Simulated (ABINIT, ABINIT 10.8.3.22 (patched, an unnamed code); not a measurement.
**How the form of the self-energy moves the gap of BP (F-43m)**

Wanted: the gap of BP (F-43m) under several approximations, with cost.

Method: PBE and many-body steps on it, plane waves, in ABINIT 10.8.3.22 (patched build).

### Step 1. Set-up

Symmetry: F-43m, No. 216, cubic system. The conventional cell has a = 4.538 Å, b = 4.538 Å, c = 4.538 Å, α = 90.00°, β = 90.00°, γ = 90.00°. Nearest to B lie 4 P at 1.97 Å. Nearest to P lie 4 B at 1.97 Å. Farther neighbours are not listed.

Structure file:

```cif
data_structure
_symmetry_space_group_name_H-M 'P 1'
_symmetry_Int_Tables_number 1
_cell_length_a 3.2089
_cell_length_b 3.2089
_cell_length_c 3.2089
_cell_angle_alpha 60.000
_cell_angle_beta 60.000
_cell_angle_gamma 60.000
_cell_volume 23.36
loop_
_atom_site_label
_atom_site_type_symbol
_atom_site_fract_x
_atom_site_fract_y
_atom_site_fract_z
_atom_site_occupancy
B1 B 0.00000 0.00000 0.00000 1
P2 P 0.25000 0.25000 0.25000 1
```

The cell and positions come from the Crystallography Open Database and are kept as given unless a step says otherwise.

### Step 2. Empty states on the mesh, 6×6×6 mesh, 61 bands

This step: ABINIT 10.8.3.22 (patched build); DFT, PBE, plane waves, norm-conserving pseudopotentials.

The sums over transitions need many empty states on a uniform mesh; this step solves for them.

File run.abi:

```
acell 3*1.0 Angstrom
rprim 
  0.000000000000 2.269000000000 2.269000000000
  2.269000000000 0.000000000000 2.269000000000
  2.269000000000 2.269000000000 0.000000000000
ntypat 2
znucl 5 15
natom 2
typat 1 2
xred 
  0.000000000000 0.000000000000 0.000000000000
  0.250000000000 0.250000000000 0.250000000000
pp_dirpath "pseudos"
pseudos "B.upf, P.upf"
ecut 34
ngkpt 6 6 6
nshiftk 1
shiftk 0 0 0
kptopt 1
chksymbreak 0
iscf -2
irdden 1
istwfk *1
nband 61
nbdbuf 4
tolwfr 1e-09
nstep 60
prtvol 0
indata_prefix "in"
outdata_prefix "out"
tmpdata_prefix "tmp"
```

Started as:

```console
> abinit run.abi > log
```

Numbers of over 12 decimals in the logs are rounded to 6 here.

The log of the run:

```text
.Version 10.8.3.22 of ABINIT. v10.8.2 released Aug 2026.

 Symmetries : space group F-4 3 m (#216); Bravais cF (face-center cubic)
[... echo of the input left out ...]
== DATASET  1 ==================================================================
-   mpi_nproc: 1, omp_nthreads: -1 (-1 if OMP is not activated)

--- !DatasetInfo
iteration_state: {dtset: 1, }
dimensions: {natom: 2, nkpt: 16, mband: 61, nsppol: 1, nspinor: 1, nspden: 1, mpw: 1524, }
cutoff_energies: {ecut:  34.0, pawecutdg:  -1.0, }
[...]
2.65939    2.68418    2.68418    2.68418    2.68597    2.68597    2.68597    2.72732
   2.72732    2.72732    2.92373    2.92373    2.92373    2.97434    3.02932    3.02932
   3.02932    3.19846    3.36903    3.72749    3.72821
 prteigrs : prtvol=0 or 1, do not print more k-points.

== END DATASET(S) ==============================================================
================================================================================

 -outvars: echo values of variables after computation  --------
            nband          61
             nkpt          16
          spgroup         216
 [... the other variables as echoed above ...]

 Calculation completed.
```

Elapsed: 21 s, on 1 MPI rank of Arm Neoverse V2, shared host; peak memory 0.08 GiB.

Numbers from this step:

```yaml
gap: 1.347 eV
k_of_the_valence_top: 0, 0, 0
k_of_the_conduction_bottom: 0.5, 0.5, 0
least_direct_gap: 3.407 eV
k_points_computed: 16
lowest_point_of_the_top_converged_band_above_the_valence_top: 75.1663 eV
```

On this mesh the gap is 1.347 eV.

The density comes from a self-consistent run that is not shown.

### Step 3. Screening, 6×6×6 mesh, 25 bands, screening to 114.3 eV

The RPA dielectric matrix is built and inverted for each q.

This step: RPA screening on PBE, plane waves, norm-conserving pseudopotentials.

run.abi: that of step 2 with these lines changed.

```diff
@@ -20,10 +20,11 @@
 chksymbreak 0
-iscf -2
-irdden 1
 istwfk *1
-nband 61
-nbdbuf 4
-tolwfr 1e-09
-nstep 60
-prtvol 0
+occopt 1
+irdwfk 1
+optdriver 3
+nband 25
+ecuteps 4.2
+inclvkb 2
+awtr 1
+symchi 1
 indata_prefix "in"
```

Started as:

```console
> abinit run.abi > log
```

The log of the run:

```text
.Version 10.8.3.22 of ABINIT. v10.8.2 released Aug 2026.

 Symmetries : space group F-4 3 m (#216); Bravais cF (face-center cubic)
[... echo of the input left out ...]
== DATASET  1 ==================================================================
-   mpi_nproc: 1, omp_nthreads: -1 (-1 if OMP is not activated)

--- !DatasetInfo
iteration_state: {dtset: 1, }
dimensions: {natom: 2, nkpt: 16, mband: 25, nsppol: 1, nspinor: 1, nspden: 1, mpw: 1524, }
cutoff_energies: {ecut:  34.0, pawecutdg:  -1.0, }
electrons: {nelect:   8.00000000E+00, charge:   0.00000000E+00, occopt:   1.00000000E+00, tsmear:   1.00000000E-02, }

 SCREENING: Calculation of the susceptibility and dielectric matrices

 Based on a program developped by R.W. Godby, V. Olevano, G. Onida, and L. Reining.
 Incorporated in ABINIT by V. Olevano, G.-M. Rignanese, and M. Torrent.
.Using double precision arithmetic ; gwpc =  8

[... cell and pseudopotentials left out ...]
--------------------------------------------------------------------------------

 ==== K-mesh for the wavefunctions ====
 Number of points in the irreducible wedge :    16
[... list of points left out ...]
 Together with 24 symmetry operations and time-reversal symmetry
 yields   216 points in the full Brillouin Zone.

 ==== Q-mesh for the screening function ====
 Number of points in the irreducible wedge :    16
[... list of points left out ...]
 Together with 24 symmetry operations and time-reversal symmetry
 yields   216 points in the full Brillouin Zone.

 setmesh: FFT mesh size selected  =    24x   24x   24
          total number of points  =        13824

 vcoul_init : cutoff-mode = AUXILIARY_FUNCTION
 q-points for optical limit:   1
     1)      0.000010    0.000020    0.000030

- screening: taking advantage of time-reversal symmetry
- Maximum band index for partially occupied states nbvw = 4
- Remaining bands to be divided among processors   nbcw = 21
- Number of bands treated by each node ~21

 Number of electrons calculated from density =    8.0000; Expected =    8.0000
 average of density, n =  0.050741
 r_s =    1.6757
 omega_plasma =   21.7288 [eV]

 calculating chi0 at frequencies [eV] :
  1    0.000000E+00    0.000000E+00
  2    0.000000E+00    2.172879E+01

--------------------------------------------------------------------------------
  q-point number  1        q = ( 0.000000, 0.000000, 0.000000) [r.l.u.]
--------------------------------------------------------------------------------
[... chi0 elements left out ...]
 For q-point:  0.000010 0.000020 0.000030
  dielectric constant =   9.7275
  dielectric constant without local fields =  10.6448

  Average fulfillment of the sum rule on Im[epsilon] for q-point    1 :     54.66  [%]
[... wings left out ...]
  q-point number  2        q = ( 0.166667, 0.000000, 0.000000) [r.l.u.]
--------------------------------------------------------------------------------
[... chi0 elements left out ...]
  Average fulfillment of the sum rule on Im[epsilon] for q-point    2 :     84.65  [%]

 [... 14 further q-points ...]
```

Elapsed: 16 s, on 1 MPI rank; peak memory 0.16 GiB.

This step gave:

```
ε∞ with local fields, on this mesh, along the program's q direction : 9.727
the same without local fields                                       : 10.64
plasma frequency                                                    : 21.73 eV
plane waves in the screening matrix                                 : 59
```

Local fields lower ε∞ by 9 %.

### Step 4. G0W0, Godby-Needs plasmon pole

The self-energy is evaluated for the states that the input lists, and the levels follow from it, in one-shot runs by the linearised quasiparticle equation.

This step: G0W0 on PBE, plane waves, norm-conserving pseudopotentials.

run.abi: that of step 3 with these lines changed.

```diff
@@ -23,8 +23,17 @@
 irdwfk 1
-optdriver 3
+optdriver 4
 nband 25
+gwcalctyp 0
+ecutsigx 34
+symsigma 1
+nkptgw 2
+kptgw 
+  0.0000000000 0.0000000000 0.0000000000
+  0.5000000000 0.5000000000 0.0000000000
+bdgw 
+  2 7
+  3 6
 ecuteps 4.2
-inclvkb 2
-awtr 1
-symchi 1
+irdscr 1
+ppmodel 1
 indata_prefix "in"
```

Started as:

```console
> abinit run.abi > log
```

The log of the run:

```text
.Version 10.8.3.22 of ABINIT. v10.8.2 released Aug 2026.

 Symmetries : space group F-4 3 m (#216); Bravais cF (face-center cubic)
[... echo of the input left out ...]
== DATASET  1 ==================================================================
-   mpi_nproc: 1, omp_nthreads: -1 (-1 if OMP is not activated)

--- !DatasetInfo
iteration_state: {dtset: 1, }
dimensions: {natom: 2, nkpt: 16, mband: 25, nsppol: 1, nspinor: 1, nspden: 1, mpw: 1524, }
cutoff_energies: {ecut:  34.0, pawecutdg:  -1.0, }
electrons: {nelect:   8.00000000E+00, charge:   0.00000000E+00, occopt:   1.00000000E+00, tsmear:   1.00000000E-02, }

 SIGMA: Calculation of the GW corrections

 Based on a program developped by R.W. Godby, V. Olevano, G. Onida, and L. Reining.
 Incorporated in ABINIT by V. Olevano, G.-M. Rignanese, and M. Torrent.
.Using double precision arithmetic ; gwpc =  8

[... cell and pseudopotentials left out ...]
--------------------------------------------------------------------------------

 ==== K-mesh for the wavefunctions ====
 Number of points in the irreducible wedge :    16
[... list of points left out ...]
 Together with 24 symmetry operations and time-reversal symmetry
 yields   216 points in the full Brillouin Zone.

 ==== Q-mesh for screening function ====
 Number of points in the irreducible wedge :    16
[... list of points left out ...]
 Together with 24 symmetry operations and time-reversal symmetry
 yields   216 points in the full Brillouin Zone.

 vcoul_init : cutoff-mode = AUXILIARY_FUNCTION
 q-points for optical limit:   1
     1)      0.000010    0.000020    0.000030
 setmesh: FFT mesh size selected  =    32x   32x   32
          total number of points  =        32768

 Number of electrons calculated from density =    8.0000; Expected =    8.0000
 average of density, n =  0.050741
 r_s =    1.6757
 omega_plasma =   21.7288 [eV]

 === KS Band Gaps ===
  >>>> For spin  1
   Minimum direct gap =   3.4068 [eV], located at k-point      :   0.0000  0.0000  0.0000
   Fundamental gap    =   1.3473 [eV], Top of valence bands at :   0.0000  0.0000  0.0000
                                       Bottom of conduction at :   0.5000  0.5000  0.0000
 SIGMA fundamental parameters:
 PLASMON POLE MODEL  1
 number of plane-waves for SigmaX                 1459
 number of plane-waves for SigmaC and W             59
 number of plane-waves for wavefunctions          1459
 number of bands                                    25
 number of independent spin polarizations            1
 number of spinorial components                      1
 number of k-points in IBZ                          16
 number of q-points in IBZ                          16
 number of symmetry operations                      24
 number of k-points in BZ                          216
 number of q-points in BZ                          216
 number of frequencies for dSigma/dE                 9
 frequency step for dSigma/dE [eV]                0.25
 number of omega for Sigma on real axis              0
 max omega for Sigma on real axis  [eV]           0.00
 zcut for avoiding poles [eV]                     0.10

 EPSILON^-1 parameters (SCR file):
 dimension of the eps^-1 matrix on file             59
 dimension of the eps^-1 matrix used                59
 number of plane-waves for wavefunctions          1459
 number of bands                                    25
 number of q-points in IBZ                          16
 number of frequencies                               2
 number of real frequencies                          1
 number of imag frequencies                          1

 matrix elements of self-energy operator (all in [eV])

 Perturbative Calculation

--- !SelfEnergy_ee
iteration_state: {dtset: 1, }
kpoint     : [   0.000,    0.000,    0.000, ]
spin       : 1
KS_gap     :    3.407
QP_gap     :    4.234
Delta_QP_KS:    0.827
data: !SigmaeeData |
     Band     E0 <VxcDFT>   SigX SigC(E0)      Z dSigC/dE  Sig(E)    E-E0       E
        2   7.266 -13.300 -15.048   1.667   0.797  -0.255 -13.364  -0.065   7.201
        3   7.266 -13.300 -15.048   1.667   0.797  -0.255 -13.364  -0.065   7.201
        4   7.266 -13.300 -15.048   1.667   0.797  -0.255 -13.364  -0.065   7.201
        5  10.672 -12.025  -7.238  -3.832   0.798  -0.253 -11.262   0.763  11.435
        6  10.672 -12.025  -7.238  -3.832   0.798  -0.253 -11.262   0.763  11.435
        7  10.672 -12.025  -7.238  -3.832   0.798  -0.253 -11.262   0.763  11.435

--- !SelfEnergy_ee
iteration_state: {dtset: 1, }
kpoint     : [   0.500,    0.500,    0.000, ]
spin       : 1
KS_gap     :    5.461
QP_gap     :    6.336
Delta_QP_KS:    0.875
data: !SigmaeeData |
     Band     E0 <VxcDFT>   SigX SigC(E0)      Z dSigC/dE  Sig(E)    E-E0       E
        3   3.152 -12.497 -15.992   3.030   0.776  -0.288 -12.858  -0.361   2.791
        4   3.152 -12.497 -15.992   3.030   0.776  -0.288 -12.858  -0.361   2.791
        5   8.613 -10.826  -6.523  -3.667   0.809  -0.237 -10.312   0.514   9.127
        6   8.933 -10.680  -6.271  -3.703   0.814  -0.229 -10.106   0.574   9.507

== END DATASET(S) ==============================================================
================================================================================

 -outvars: echo values of variables after computation  --------
           etotal      0.0000000000E+00
            nband          25
             nkpt          16
          spgroup         216
 [... the other variables as echoed above ...]

 Calculation completed.
```

Elapsed: 2.9 s, on 1 MPI rank; peak memory 0.16 GiB.

This step gave:

| Item | Value |
| --- | --- |
| G0W0 gap on the points computed | 1.926 eV |
| starting gap on the mesh | 1.347 eV |
| k of the valence top | 0, 0, 0 |
| k of the conduction bottom | 0.5, 0.5, 0 |
| Z at the valence top | 0.797 |
| Z at the conduction bottom | 0.809 |
| least direct G0W0 gap on the computed points | 4.234 eV |

The gap on the mesh goes from 1.35 eV to 1.93 eV, a correction of +0.58 eV.

### Step 5. G0W0, Engel-Farid plasmon pole

run.abi: that of step 4 with these lines changed.

```diff
@@ -37,3 +37,3 @@
 irdscr 1
-ppmodel 1
+ppmodel 4
 indata_prefix "in"
```

Started as:

```console
> abinit run.abi > log
```

The log of the run:

```text
.Version 10.8.3.22 of ABINIT. v10.8.2 released Aug 2026.

 Symmetries : space group F-4 3 m (#216); Bravais cF (face-center cubic)
[... echo of the input left out ...]
== DATASET  1 ==================================================================
-   mpi_nproc: 1, omp_nthreads: -1 (-1 if OMP is not activated)

--- !DatasetInfo
iteration_state: {dtset: 1, }
dimensions: {natom: 2, nkpt: 16, mband: 25, nsppol: 1, nspinor: 1, nspden: 1, mpw: 1524, }
cutoff_energies: {ecut:  34.0, pawecutdg:  -1.0, }
electrons: {nelect:   8.00000000E+00, charge:   0.00000000E+00, occopt:   1.00000000E+00, tsmear:   1.00000000E-02, }

 SIGMA: Calculation of the GW corrections

 Based on a program developped by R.W. Godby, V. Olevano, G. Onida, and L. Reining.
 Incorporated in ABINIT by V. Olevano, G.-M. Rignanese, and M. Torrent.
.Using double precision arithmetic ; gwpc =  8

[... cell and pseudopotentials left out ...]
--------------------------------------------------------------------------------

 ==== K-mesh for the wavefunctions ====
 Number of points in the irreducible wedge :    16
[... list of points left out ...]
 Together with 24 symmetry operations and time-reversal symmetry
 yields   216 points in the full Brillouin Zone.

 ==== Q-mesh for screening function ====
 Number of points in the irreducible wedge :    16
[... list of points left out ...]
 Together with 24 symmetry operations and time-reversal symmetry
 yields   216 points in the full Brillouin Zone.

 vcoul_init : cutoff-mode = AUXILIARY_FUNCTION
 q-points for optical limit:   1
     1)      0.000010    0.000020    0.000030
 setmesh: FFT mesh size selected  =    32x   32x   32
          total number of points  =        32768

 Number of electrons calculated from density =    8.0000; Expected =    8.0000
[...]
number of omega for Sigma on real axis              0
 max omega for Sigma on real axis  [eV]           0.00
 zcut for avoiding poles [eV]                     0.10

 EPSILON^-1 parameters (SCR file):
 dimension of the eps^-1 matrix on file             59
 dimension of the eps^-1 matrix used                59
 number of plane-waves for wavefunctions          1459
 number of bands                                    25
 number of q-points in IBZ                          16
 number of frequencies                               2
 number of real frequencies                          1
 number of imag frequencies                          1

 matrix elements of self-energy operator (all in [eV])

 Perturbative Calculation

--- !SelfEnergy_ee
iteration_state: {dtset: 1, }
kpoint     : [   0.000,    0.000,    0.000, ]
spin       : 1
KS_gap     :    3.407
QP_gap     :    4.286
Delta_QP_KS:    0.879
data: !SigmaeeData |
     Band     E0 <VxcDFT>   SigX SigC(E0)      Z dSigC/dE  Sig(E)    E-E0       E
        2   7.266 -13.300 -15.048   1.503   0.811  -0.233 -13.499  -0.199   7.067
        3   7.266 -13.300 -15.048   1.503   0.811  -0.233 -13.499  -0.199   7.067
        4   7.266 -13.300 -15.048   1.503   0.811  -0.233 -13.499  -0.199   7.067
[...]
--- !SelfEnergy_ee
iteration_state: {dtset: 1, }
kpoint     : [   0.500,    0.500,    0.000, ]
spin       : 1
KS_gap     :    5.461
QP_gap     :    6.420
Delta_QP_KS:    0.959
data: !SigmaeeData |
     Band     E0 <VxcDFT>   SigX SigC(E0)      Z dSigC/dE  Sig(E)    E-E0       E
[...]
5   8.613 -10.826  -6.523  -3.817   0.822  -0.216 -10.427   0.400   9.012
        6   8.933 -10.680  -6.271  -3.856   0.826  -0.210 -10.224   0.457   9.389

== END DATASET(S) ==============================================================
================================================================================

 -outvars: echo values of variables after computation  --------
           etotal      0.0000000000E+00
            nband          25
             nkpt          16
          spgroup         216
 [... the other variables as echoed above ...]

 Calculation completed.
```

Wall time 2.5 s (1 MPI rank); peak memory 0.16 GiB.

Numbers from this step:

```
G0W0 gap on the points computed              : 1.945 eV
starting gap on the mesh                     : 1.347 eV
k of the valence top                         : 0, 0, 0
k of the conduction bottom                   : 0.5, 0.5, 0
Z at the valence top                         : 0.811
Z at the conduction bottom                   : 0.822
least direct G0W0 gap on the computed points : 4.286 eV
```

Against G0W0 in ABINIT (6×6×6 mesh, 25 bands, screening to 114.3 eV, Godby-Needs plasmon pole), the gap moves by +0.019 eV.

### Step 6. G0W0, Hybertsen-Louie plasmon pole

run.abi: that of step 5 with these lines changed.

```diff
@@ -37,3 +37,3 @@
 irdscr 1
-ppmodel 4
+ppmodel 2
 indata_prefix "in"
```

Started as:

```console
> abinit run.abi > log
```

The log of the run:

```text
.Version 10.8.3.22 of ABINIT. v10.8.2 released Aug 2026.

 Symmetries : space group F-4 3 m (#216); Bravais cF (face-center cubic)
[... echo of the input left out ...]
== DATASET  1 ==================================================================
-   mpi_nproc: 1, omp_nthreads: -1 (-1 if OMP is not activated)

--- !DatasetInfo
iteration_state: {dtset: 1, }
dimensions: {natom: 2, nkpt: 16, mband: 25, nsppol: 1, nspinor: 1, nspden: 1, mpw: 1524, }
cutoff_energies: {ecut:  34.0, pawecutdg:  -1.0, }
[...]
Band     E0 <VxcDFT>   SigX SigC(E0)      Z dSigC/dE  Sig(E)    E-E0       E
[...]
5   8.613 -10.826  -6.523  -3.841   0.827  -0.209 -10.444   0.382   8.995
        6   8.933 -10.680  -6.271  -3.870   0.831  -0.203 -10.233   0.448   9.380

== END DATASET(S) ==============================================================
================================================================================

 -outvars: echo values of variables after computation  --------
           etotal      0.0000000000E+00
            nband          25
             nkpt          16
          spgroup         216
 [... the other variables as echoed above ...]

 Calculation completed.
```

The job ended after 3.2 s (1 MPI rank; peak memory 0.16 GiB).

Numbers from this step:

| Item | Value |
| --- | --- |
| G0W0 gap on the points computed | 1.926 eV |
| starting gap on the mesh | 1.347 eV |
| k of the valence top | 0, 0, 0 |
| k of the conduction bottom | 0.5, 0.5, 0 |
| least direct G0W0 gap on the computed points | 4.288 eV |

Against G0W0 in ABINIT (6×6×6 mesh, 25 bands, screening to 114.3 eV, Godby-Needs plasmon pole), the gap moves by +0.000 eV.

(Continued in part 2 of 2.)

[Paths, hosts, dates, memory and timing lines, banners, echoed tables and standing remarks are left out of the program output.]

[Logs are printed without paths, hosts, clocks, repeated set-up lines and the standing remarks that a program may print on its own settings, such as how far it seeks lower states.]

[Runs of the session that timed out or met a known fault of the program may be left out.]

[Hosts, paths, dates, database ids (printed as entryN), source tags and the programs' standing remarks are cut or masked in the printed files.]

[G0W0 gaps are taken among the corrected bands and points alone; a level outside them can change the order at an edge.]

[Where the unnamed code stands beside ABINIT at settings called matched, ABINIT's density can come from a denser mesh and the files from another edition; pairs whose starting gaps differed by over 0.03 eV were left out, so agreement reads better than it is.]
